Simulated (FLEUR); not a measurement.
# NaNiO2: a list in the functional

How far do the magnetic results of NaNiO2 hang on the functional?

Method: several functionals, all with U = 8.4 eV, J = 0.9 eV on Ni d; all-electron FLAPW, Dirac cores, scalar-relativistic bands, in FLEUR MaX-R8.1.

## Step 1: Starting point

The structure is monoclinic, space group C2/m (No. 12). Conventional cell: a = 5.330 Å, b = 2.860 Å, c = 5.590 Å, α = 90.00°, β = 110.50°, γ = 90.00°. Nearest to Na lie 6 O at 2.29 to 2.34 Å. Nearest to Ni lie 6 O at 1.95 to 2.17 Å. O has 3 Ni at 1.95 to 2.17 Å and 3 Na at 2.29 to 2.34 Å nearest. Farther neighbours and most contacts between anions are not listed.

Structure file:

```cif
data_structure
_symmetry_space_group_name_H-M 'P 1'
_symmetry_Int_Tables_number 1
_cell_length_a 3.0244
_cell_length_b 3.0244
_cell_length_c 5.5900
_cell_angle_alpha 107.974
_cell_angle_beta 107.974
_cell_angle_gamma 56.435
_cell_volume 39.91
loop_
_atom_site_label
_atom_site_type_symbol
_atom_site_fract_x
_atom_site_fract_y
_atom_site_fract_z
_atom_site_occupancy
Na1 Na 0.50000 0.50000 0.50000 1
Ni2 Ni 0.00000 0.00000 0.00000 1
O3 O 0.27800 0.27800 0.79500 1
O4 O 0.72200 0.72200 0.20500 1
```

## Step 2: Set 1 (LDA (VWN)), start ferro +

Each set takes another functional on the same cell and mesh.

inpgen writes inp.xml from crystal.txt; cutoffs, mixing, functional, smearing and local orbitals are then set in the file. The k list default-1 (kpts.xml, not shown) is a Γ-centred 8×8×4 mesh; where the ranks do not divide the number of points, some are split in two of half the weight.

The input, inp.xml:

```
<?xml version="1.0" encoding="UTF-8" standalone="no"?>
<fleurInput fleurInputVersion="0.39">
   <comment>
      NaNiO2
   </comment>
   <calculationSetup>
      <cutoffs Kmax="4.4" Gmax="13.2" GmaxXC="13.2" numbands="0"/>
      <scfLoop itmax="130" minDistance="0.0001" maxIterBroyd="15" imix="Anderson" alpha="0.05" precondParam="0.0" spinf="2.0" sdNocoIR="T"/>
      <coreElectrons ctail="T" frcor="F" kcrel="0" coretail_lmax="0"/>
      <xcFunctional name="vwn" relativisticCorrections="F"/>
      <magnetism jspins="2"/>
      <soc l_soc="F" theta="0.0" phi="0.0" spav="F"/>
      <expertModes spex="0" secvar="F"/>
      <geometryOptimization l_f="F" forcealpha="1.0" forcemix="BFGS" epsdisp="0.00001" epsforce="0.00001"/>
      <ldaU l_linMix="F" mixParam="0.05" spinf="1.0"/>
   </calculationSetup>
   <cell>
      <bzIntegration valenceElectrons="39.0" mode="hist" fermiSmearingEnergy="0.00110248">
         <kPointListSelection listName="default-1"/>
         <xi:include xmlns:xi="http://www.w3.org/2001/XInclude" href="kpts.xml"> </xi:include>
      </bzIntegration>
      <xi:include xmlns:xi="http://www.w3.org/2001/XInclude" href="sym.xml"> </xi:include>
      <bulkLattice scale="1.0">
         <bravaisMatrix>
            <row-1>    5.0361201220589997    -2.7023083581779996     0.0000000000000000</row-1>
            <row-2>    5.0361201220589997     2.7023083581779996     0.0000000000000000</row-2>
            <row-3>   -3.6994398489547748     0.0000000000000000     9.8946013357109095</row-3>
         </bravaisMatrix>
      </bulkLattice>
   </cell>
   <atomSpecies>
      <species name="Sodium (Na)" element="Na" atomicNumber="11">
         <mtSphere radius="2.63" gridPoints="869" logIncrement="0.013"/>
         <atomicCutoffs lmax="10" lnonsphr="8"/>
         <electronConfig flipSpins="F">
            <coreConfig>(1s1/2)</coreConfig>
            <valenceConfig>(2s1/2) (2p1/2) (2p3/2) (3s1/2)</valenceConfig>
            <stateOccupation state="(3s1/2)" spinUp="0.500000" spinDown="0.500000"/>
         </electronConfig>
         <energyParameters s="3" p="3" d="3" f="4"/>
         <lo type="SCLO" l="0" n="2" eDeriv="0"/>
         <lo type="SCLO" l="1" n="2" eDeriv="0"/>
      </species>
      <species name="Nickel (Ni2.001" element="Ni" atomicNumber="28">
         <mtSphere radius="2.3" gridPoints="761" logIncrement="0.016"/>
         <atomicCutoffs lmax="8" lnonsphr="6"/>
         <electronConfig flipSpins="F">
            <coreConfig>(1s1/2) (2s1/2) (2p1/2) (2p3/2)</coreConfig>
            <valenceConfig>(3s1/2) (3p1/2) (3p3/2) (4s1/2) (3d3/2) (3d5/2)</valenceConfig>
            <stateOccupation state="(3d3/2)" spinUp="2.0" spinDown="1.2"/>
            <stateOccupation state="(3d5/2)" spinUp="3.0" spinDown="1.8"/>
         </electronConfig>
         <energyParameters s="4" p="4" d="3" f="4"/>
         <ldaU l="2" U="8.4" J="0.9" l_amf="F"/>
         <lo type="SCLO" l="0" n="3" eDeriv="0"/>
         <lo type="SCLO" l="1" n="3" eDeriv="0"/>
      </species>
      <species name="Oxygen (O)" element="O" atomicNumber="8">
         <mtSphere radius="1.3" gridPoints="431" logIncrement="0.024"/>
         <atomicCutoffs lmax="6" lnonsphr="4"/>
         <electronConfig flipSpins="F">
            <coreConfig>(1s1/2)</coreConfig>
            <valenceConfig>(2s1/2) (2p1/2) (2p3/2)</valenceConfig>
            <stateOccupation state="(2p1/2)" spinUp="0.666667" spinDown="0.666667"/>
            <stateOccupation state="(2p3/2)" spinUp="1.333333" spinDown="1.333333"/>
         </electronConfig>
         <energyParameters s="2" p="2" d="3" f="4"/>
      </species>
   </atomSpecies>
   <atomGroups>
      <atomGroup species="Sodium (Na)">
         <relPos label="                   1">1.000/2.000 1.000/2.000 1.000/2.000</relPos>
         <force calculate="T" relaxXYZ="TTT"/>
      </atomGroup>
      <atomGroup species="Nickel (Ni2.001">
         <relPos label="                   2">.0000000000 .0000000000 .0000000000</relPos>
         <force calculate="T" relaxXYZ="TTT"/>
      </atomGroup>
      <atomGroup species="Oxygen (O)">
         <relPos label="                   3">.2780000000 .2780000000 -.2050000000</relPos>
         <relPos label="                   4">-.2780000000 -.2780000000 .2050000000</relPos>
         <force calculate="T" relaxXYZ="TTT"/>
      </atomGroup>
   </atomGroups>
   <output dos="F" band="F" slice="F">
      <bandDOS minEnergy="-.5*Htr" maxEnergy="0.5*Htr" sigma="0.015" storeEVData="T"/>
      <plotting iplot="0" polar="F">
         <plot TwoD="T" vec1="  1.0  0.0  0.0" vec2="  0.0  1.0  0.0" vec3="  0.0  0.0  1.0" zero="  0.0  0.0  0.0" file="plot"/>
      </plotting>
      <moessbauerParams electricFieldGradient="F" isomerShift="F" coreHyperfine="F" valenceHyperfine="F"/>
   </output>
</fleurInput>
```

The input, crystal.txt:

```
NaNiO2
&input film=F cartesian=F /
2.66500000000  -1.43000000000  0.00000000000
2.66500000000  1.43000000000  0.00000000000
-1.95765926120  0.00000000000  5.23599753790
1.8897261246
1.0 1.0 1.0

4
11 0.50000000000  0.50000000000  0.50000000000
28 0.00000000000  0.00000000000  0.00000000000 : 2.001
8 0.27800000000  0.27800000000  0.79500000000
8 0.72200000000  0.72200000000  0.20500000000

&kpt div1=8 div2=8 div3=4 gamma=T /
```

Command:

```
$ OMP_NUM_THREADS=1 inpgen -f crystal.txt > inpgen.log  # inp.xml is then edited as shown
$ OMP_NUM_THREADS=1 mpirun -n 2 fleur_MPI > fleur.log
```

What it wrote:

```text
Welcome to FLEUR        (www.flapw.de)
      MaX-Release 8.1          (www.max-centre.eu)

 ========== k-point set info ==========
 Selected k-point list: default-1
 k-point list type: mesh
 8 x 8 x 4
 Number of k points: 78

 ------------Calculation Setup---------------------------
 Number of MPI-tasks      :            2
 Number of PE/node        :            2
 Number of OMP-threads    :            1
 k-points in parallel     :            2
 pe's per k-point         :            1
 No of k-point loops      :           39
 Eigenvalue solver        :       lapack
 Number of basis functions:          426
 Approximate size of matrices (H+S) per k-point:         0.003 GB
 --------------------------------------------------------
 no density matrix found ... skipping LDA+U
 Reset of history
 Iteration:     1   Distance:      32.53619159 me/bohr^3
 Iteration:     2   Distance:      30.00583277 me/bohr^3
 Iteration:     3   Distance:      27.12722089 me/bohr^3
 Iteration:     4   Distance:      26.17003861 me/bohr^3
 Iteration:     5   Distance:      22.85866832 me/bohr^3
 Iteration:     6   Distance:      21.93869752 me/bohr^3
 Iteration:     7   Distance:       6.21778231 me/bohr^3
 Iteration:     8   Distance:       5.78366148 me/bohr^3
 Iteration:     9   Distance:       0.98588335 me/bohr^3
 Iteration:    10   Distance:       0.90493295 me/bohr^3
[... 25 iterations left out ...]
 Iteration:    36   Distance:       0.00078871 me/bohr^3
 Iteration:    37   Distance:       0.00030378 me/bohr^3
 Iteration:    38   Distance:       0.00027441 me/bohr^3
 Iteration:    39   Distance:       0.00021119 me/bohr^3
 Iteration:    40   Distance:       0.00020818 me/bohr^3
 Iteration:    41   Distance:       0.00019111 me/bohr^3
 Iteration:    42   Distance:       0.00011555 me/bohr^3
 Iteration:    43   Distance:       0.00011300 me/bohr^3
 Iteration:    44   Distance:       0.00010643 me/bohr^3
 Iteration:    45   Distance:       0.00008561 me/bohr^3

 ********************************************************************
 Run finished successfully
 Stop message:
   all done
 ********************************************************************

--- out.xml (last complete iteration) ---
<iteration numberForCurrentRun="   45" overallNumber="   45">
         [... left out ...]
         <bandgap value="0.0384712242" units="eV"/>
         <sumValenceSingleParticleEnergies value="-26.0994726001" units="Htr"/>
         <FermiEnergy value="0.2183629232" units="Htr"/>
         <valenceDensity>
            <mtCharges spin="1">
               <mtCharge atomType="1" total="4.3149100" s="1.0868790" p="3.1051094" d="0.0796591" f="0.0291288"/>
               <mtCharge atomType="2" total="9.2044171" s="1.1942488" p="3.2432868" d="4.7039029" f="0.0465841"/>
               <mtCharge atomType="3" total="1.9571850" s="0.6405320" p="1.3146274" d="0.0017631" f="0.0002165"/>
            </mtCharges>
            <mtCharges spin="2">
               <mtCharge atomType="1" total="4.3198012" s="1.0821197" p="3.1075064" d="0.0841730" f="0.0307154"/>
               <mtCharge atomType="2" total="7.8460245" s="1.1809572" p="3.2325081" d="3.3672352" f="0.0471441"/>
               <mtCharge atomType="3" total="2.0875574" s="0.6369356" p="1.4490522" d="0.0013653" f="0.0001663"/>
            </mtCharges>
            <spinDependentCharge spin="1" total="20.0000000" interstitial="2.5663029" mtSpheres="17.4336971"/>
            <spinDependentCharge spin="2" total="19.0000000" interstitial="2.6590595" mtSpheres="16.3409405"/>
            <totalCharge value="39.0000000000"/>
         </valenceDensity>
         [... left out ...]
         <magneticMomentsInMTSpheres units="muBohr">
            <globalMagMoment atomType="1" vec="0.00000   0.00000  -0.00489"/>
            <localMagMoment atomType="1" vec="0.00000   0.00000  -0.00489"/>
            <globalMagMoment atomType="2" vec="0.00000   0.00000   1.35839"/>
            <localMagMoment atomType="2" vec="0.00000   0.00000   1.35839"/>
            <globalMagMoment atomType="3" vec="0.00000   0.00000  -0.13037"/>
            <localMagMoment atomType="3" vec="0.00000   0.00000  -0.13037"/>
         </magneticMomentsInMTSpheres>
         [... left out ...]
         <totalEnergy value="    -1829.6143637316" units="Htr">
            <sumOfEigenvalues value="    -1028.5465716812">
               <coreElectrons value="-1002.4470990811"/>
               <valenceElectrons value="-26.0994726001"/>
            </sumOfEigenvalues>
            <densityCoulombPotentialIntegral value="-2759.6267955018"/>
            <densityEffectivePotentialIntegral value="-2879.7773465412"/>
            <chargeDenXCDenIntegral value="-90.8689177893"/>
            <FockExchangeEnergyValence value="0.0000000000"/>
            <FockExchangeEnergyCore value="0.0000000000"/>
         [... left out ...]
            <dftUCorrection value="-1.0280474715"/>
            <tkbTimesEntropy value="0.0000415346"/>
            <freeEnergy value="-1829.6144052661"/>
            <extrapolationTo0K value="-1829.6143844988"/>
         </totalEnergy>
         [... left out ...]
         <ldaUDensityMatrixConvergence>
            <distance spin="1" distance="0.000006"/>
            <distance spin="2" distance="0.000004"/>
         </ldaUDensityMatrixConvergence>
         <densityConvergence units="me/bohr^3">
            <chargeDensity spin="1" distance="0.0000763582"/>
            <chargeDensity spin="2" distance="0.0000368283"/>
            <overallChargeDensity distance="0.0000856125"/>
            <spinDensity distance="0.0000839304"/>
         </densityConvergence>
      </iteration>
```

The job ended after 4.1 min (2 MPI ranks of Arm Neoverse V1, shared host; peak memory 0.22 GiB).

Spin moment in the muffin-tin sphere by atom:

```csv
atom,spin moment in the muffin-tin sphere (μB)
Na1,0.00
Ni2,1.36
O3,-0.13
O4,-0.13
```

Read from the output:

```yaml
free_energy: -49786.3443 eV
program_s_band_gap_on_this_mesh_in_a_metal_only_a_level_spacing: 0.03847 eV
magnetization: 1 μB
final_state: ferromagnetic, with opposed induced moments
```

After 45 cycles the largest moment stands at 1.36 μB.

## Step 3: Set 2 (PBE), start ferro +

Changes to inp.xml since step 2:

```diff
@@ -9,3 +9,3 @@
       <coreElectrons ctail="T" frcor="F" kcrel="0" coretail_lmax="0"/>
-      <xcFunctional name="vwn" relativisticCorrections="F"/>
+      <xcFunctional name="pbe" relativisticCorrections="F"/>
       <magnetism jspins="2"/>
```

crystal.txt is that of step 2.

What it wrote:

```text
[banner, memory and clock lines left out]
Welcome to FLEUR        (www.flapw.de)
      MaX-Release 8.1          (www.max-centre.eu)

 ========== k-point set info ==========
 Selected k-point list: default-1
 k-point list type: mesh
 8 x 8 x 4
 Number of k points: 78

 [... set-up left out ...]
 no density matrix found ... skipping LDA+U
 Reset of history
 Iteration:     1   Distance:      31.81944565 me/bohr^3
 Iteration:     2   Distance:      34.12763311 me/bohr^3
 Iteration:     3   Distance:      27.92147538 me/bohr^3
 Iteration:     4   Distance:      21.33581604 me/bohr^3
 Iteration:     5   Distance:      20.84101620 me/bohr^3
 Iteration:     6   Distance:      15.56001333 me/bohr^3
 Iteration:     7   Distance:      11.76648607 me/bohr^3
 Iteration:     8   Distance:      14.20362170 me/bohr^3
[... lines left out ...]
[... 38 iterations left out ...]
[... lines left out ...]
 Iteration:    53   Distance:       0.00069977 me/bohr^3
 Iteration:    54   Distance:       0.00037653 me/bohr^3
 Iteration:    55   Distance:       0.00026384 me/bohr^3
 Iteration:    56   Distance:       0.00021180 me/bohr^3
 Iteration:    57   Distance:       0.00012743 me/bohr^3
 Iteration:    58   Distance:       0.00005120 me/bohr^3

 ********************************************************************
 Run finished successfully
 Stop message:
   all done
 ********************************************************************

--- out.xml (last complete iteration) ---
<iteration numberForCurrentRun="   58" overallNumber="   58">
         [... left out ...]
         <bandgap value="0.0485440379" units="eV"/>
         <sumValenceSingleParticleEnergies value="-25.8458324230" units="Htr"/>
         <FermiEnergy value="0.2317311038" units="Htr"/>
         [... left out ...]
         <magneticMomentsInMTSpheres units="muBohr">
            <globalMagMoment atomType="1" vec="0.00000   0.00000  -0.00858"/>
            <globalMagMoment atomType="2" vec="0.00000   0.00000   1.46813"/>
            <globalMagMoment atomType="3" vec="0.00000   0.00000  -0.16933"/>
         </magneticMomentsInMTSpheres>
         [... left out ...]
         <totalEnergy value="    -1833.6538926602" units="Htr">
            <sumOfEigenvalues value="    -1030.6753216407">
               <coreElectrons value="-1004.8294892177"/>
               <valenceElectrons value="-25.8458324230"/>
            </sumOfEigenvalues>
         [... left out ...]
            <freeEnergy value="-1833.6539475622"/>
            <extrapolationTo0K value="-1833.6539201112"/>
         </totalEnergy>
         [... left out ...]
         <ldaUDensityMatrixConvergence>
            <distance spin="1" distance="0.000001"/>
            <distance spin="2" distance="0.000005"/>
         </ldaUDensityMatrixConvergence>
         <densityConvergence units="me/bohr^3">
            <chargeDensity spin="1" distance="0.0000261778"/>
            <chargeDensity spin="2" distance="0.0000421905"/>
            <overallChargeDensity distance="0.0000480558"/>
            <spinDensity distance="0.0000511984"/>
         </densityConvergence>
      </iteration>
```

Wall time 5.5 min (2 MPI ranks); peak memory 0.25 GiB.

Spin moment in the muffin-tin sphere by atom:

```csv
atom,spin moment in the muffin-tin sphere (μB)
Na1,-0.01
Ni2,1.47
O3,-0.17
O4,-0.17
```

Read from the output:

```
free energy                                                       : -49896.2658 eV
program's band gap on this mesh (in a metal only a level spacing) : 0.04854 eV
magnetization                                                     : 1 μB
final state                                                       : ferromagnetic, with opposed induced moments
```

The largest moment moves by +0.11 μB from set 1, at 1.4 times its CPU time.

## Step 4: Set 3 (PBEsol), start ferro +

Changes to inp.xml since step 3:

```diff
@@ -9,3 +9,3 @@
       <coreElectrons ctail="T" frcor="F" kcrel="0" coretail_lmax="0"/>
-      <xcFunctional name="pbe" relativisticCorrections="F"/>
+      <xcFunctional name="PBEs" relativisticCorrections="F"/>
       <magnetism jspins="2"/>
```

crystal.txt is that of step 3.

What it wrote:

```text
[banner, memory and clock lines left out]
Welcome to FLEUR        (www.flapw.de)
      MaX-Release 8.1          (www.max-centre.eu)

 ========== k-point set info ==========
 Selected k-point list: default-1
 k-point list type: mesh
 8 x 8 x 4
 Number of k points: 78

 [... set-up left out ...]
 no density matrix found ... skipping LDA+U
 Reset of history
 Iteration:     1   Distance:      31.22869363 me/bohr^3
 Iteration:     2   Distance:      31.91935603 me/bohr^3
 Iteration:     3   Distance:      26.29145188 me/bohr^3
 Iteration:     4   Distance:      21.13439796 me/bohr^3
[...]
[... left out ...]
            <freeEnergy value="-1831.5012250354"/>
            <extrapolationTo0K value="-1831.5011982270"/>
         </totalEnergy>
         [... left out ...]
         <ldaUDensityMatrixConvergence>
            <distance spin="1" distance="0.000003"/>
            <distance spin="2" distance="0.000007"/>
         </ldaUDensityMatrixConvergence>
         <densityConvergence units="me/bohr^3">
            <chargeDensity spin="1" distance="0.0000394334"/>
            <chargeDensity spin="2" distance="0.0000516927"/>
            <overallChargeDensity distance="0.0000346384"/>
            <spinDensity distance="0.0000851730"/>
         </densityConvergence>
      </iteration>
```

The job ended after 5.3 min (2 MPI ranks; peak memory 0.25 GiB; 11 min of CPU time).

Read from the output:

| Item | Value |
| --- | --- |
| free energy | -49837.6872 eV |
| program's band gap on this mesh (in a metal only a level spacing) | 0.04819 eV |
| magnetization | 1 μB |
| final state | ferromagnetic, with opposed induced moments |
| largest moment | 1.435 μB |

The largest moment moves by -0.03 μB from set 2, at 0.96 times its CPU time.

## Step 5: Set 4 (revPBE), start ferro +

Changes to inp.xml since step 4:

```diff
@@ -9,3 +9,3 @@
       <coreElectrons ctail="T" frcor="F" kcrel="0" coretail_lmax="0"/>
-      <xcFunctional name="PBEs" relativisticCorrections="F"/>
+      <xcFunctional name="rpbe" relativisticCorrections="F"/>
       <magnetism jspins="2"/>
```

crystal.txt is that of step 4.

What it wrote:

```text
[banner, memory and clock lines left out]
Welcome to FLEUR        (www.flapw.de)
      MaX-Release 8.1          (www.max-centre.eu)

 ========== k-point set info ==========
 Selected k-point list: default-1
 k-point list type: mesh
 8 x 8 x 4
 Number of k points: 78

 [... set-up left out ...]
 no density matrix found ... skipping LDA+U
 Reset of history
 Iteration:     1   Distance:      31.77601717 me/bohr^3
 Iteration:     2   Distance:      34.26141099 me/bohr^3
 Iteration:     3   Distance:      28.31813474 me/bohr^3
 Iteration:     4   Distance:      22.03603491 me/bohr^3
[...]
[... left out ...]
            <freeEnergy value="-1833.9481784907"/>
            <extrapolationTo0K value="-1833.9481523659"/>
         </totalEnergy>
         [... left out ...]
         <ldaUDensityMatrixConvergence>
            <distance spin="1" distance="0.000001"/>
            <distance spin="2" distance="0.000002"/>
         </ldaUDensityMatrixConvergence>
         <densityConvergence units="me/bohr^3">
            <chargeDensity spin="1" distance="0.0000305899"/>
            <chargeDensity spin="2" distance="0.0000261127"/>
            <overallChargeDensity distance="0.0000405649"/>
            <spinDensity distance="0.0000398713"/>
         </densityConvergence>
      </iteration>
```

The job ended after 5.6 min (2 MPI ranks; peak memory 0.25 GiB; 11 min of CPU time).

Numbers from this step:

| Property | Result |
| --- | --- |
| free energy | -49904.2722 eV |
| program's band gap on this mesh (in a metal only a level spacing) | 0.04589 eV |
| magnetization | 1 μB |
| final state | ferromagnetic, with opposed induced moments |
| largest moment | 1.480 μB |

The largest moment moves by +0.05 μB from set 3, at 1.0 times its CPU time.

(Part 1 of 2 ends here.)

[Logs and program files are shortened in this print: banners, set-up blocks, solver, clock and traceback lines can be left out without a mark of their own.]

[Logs are printed without paths, hosts, clocks, repeated set-up lines and the standing remarks that a program may print on its own settings, such as how far it seeks lower states.]

[Hosts, paths, dates, database ids (printed as entryN), source tags and the programs' standing remarks are cut or masked in the printed files.]

[Where a cell is said to come from a database of computed structures, the database is the Materials Project.]
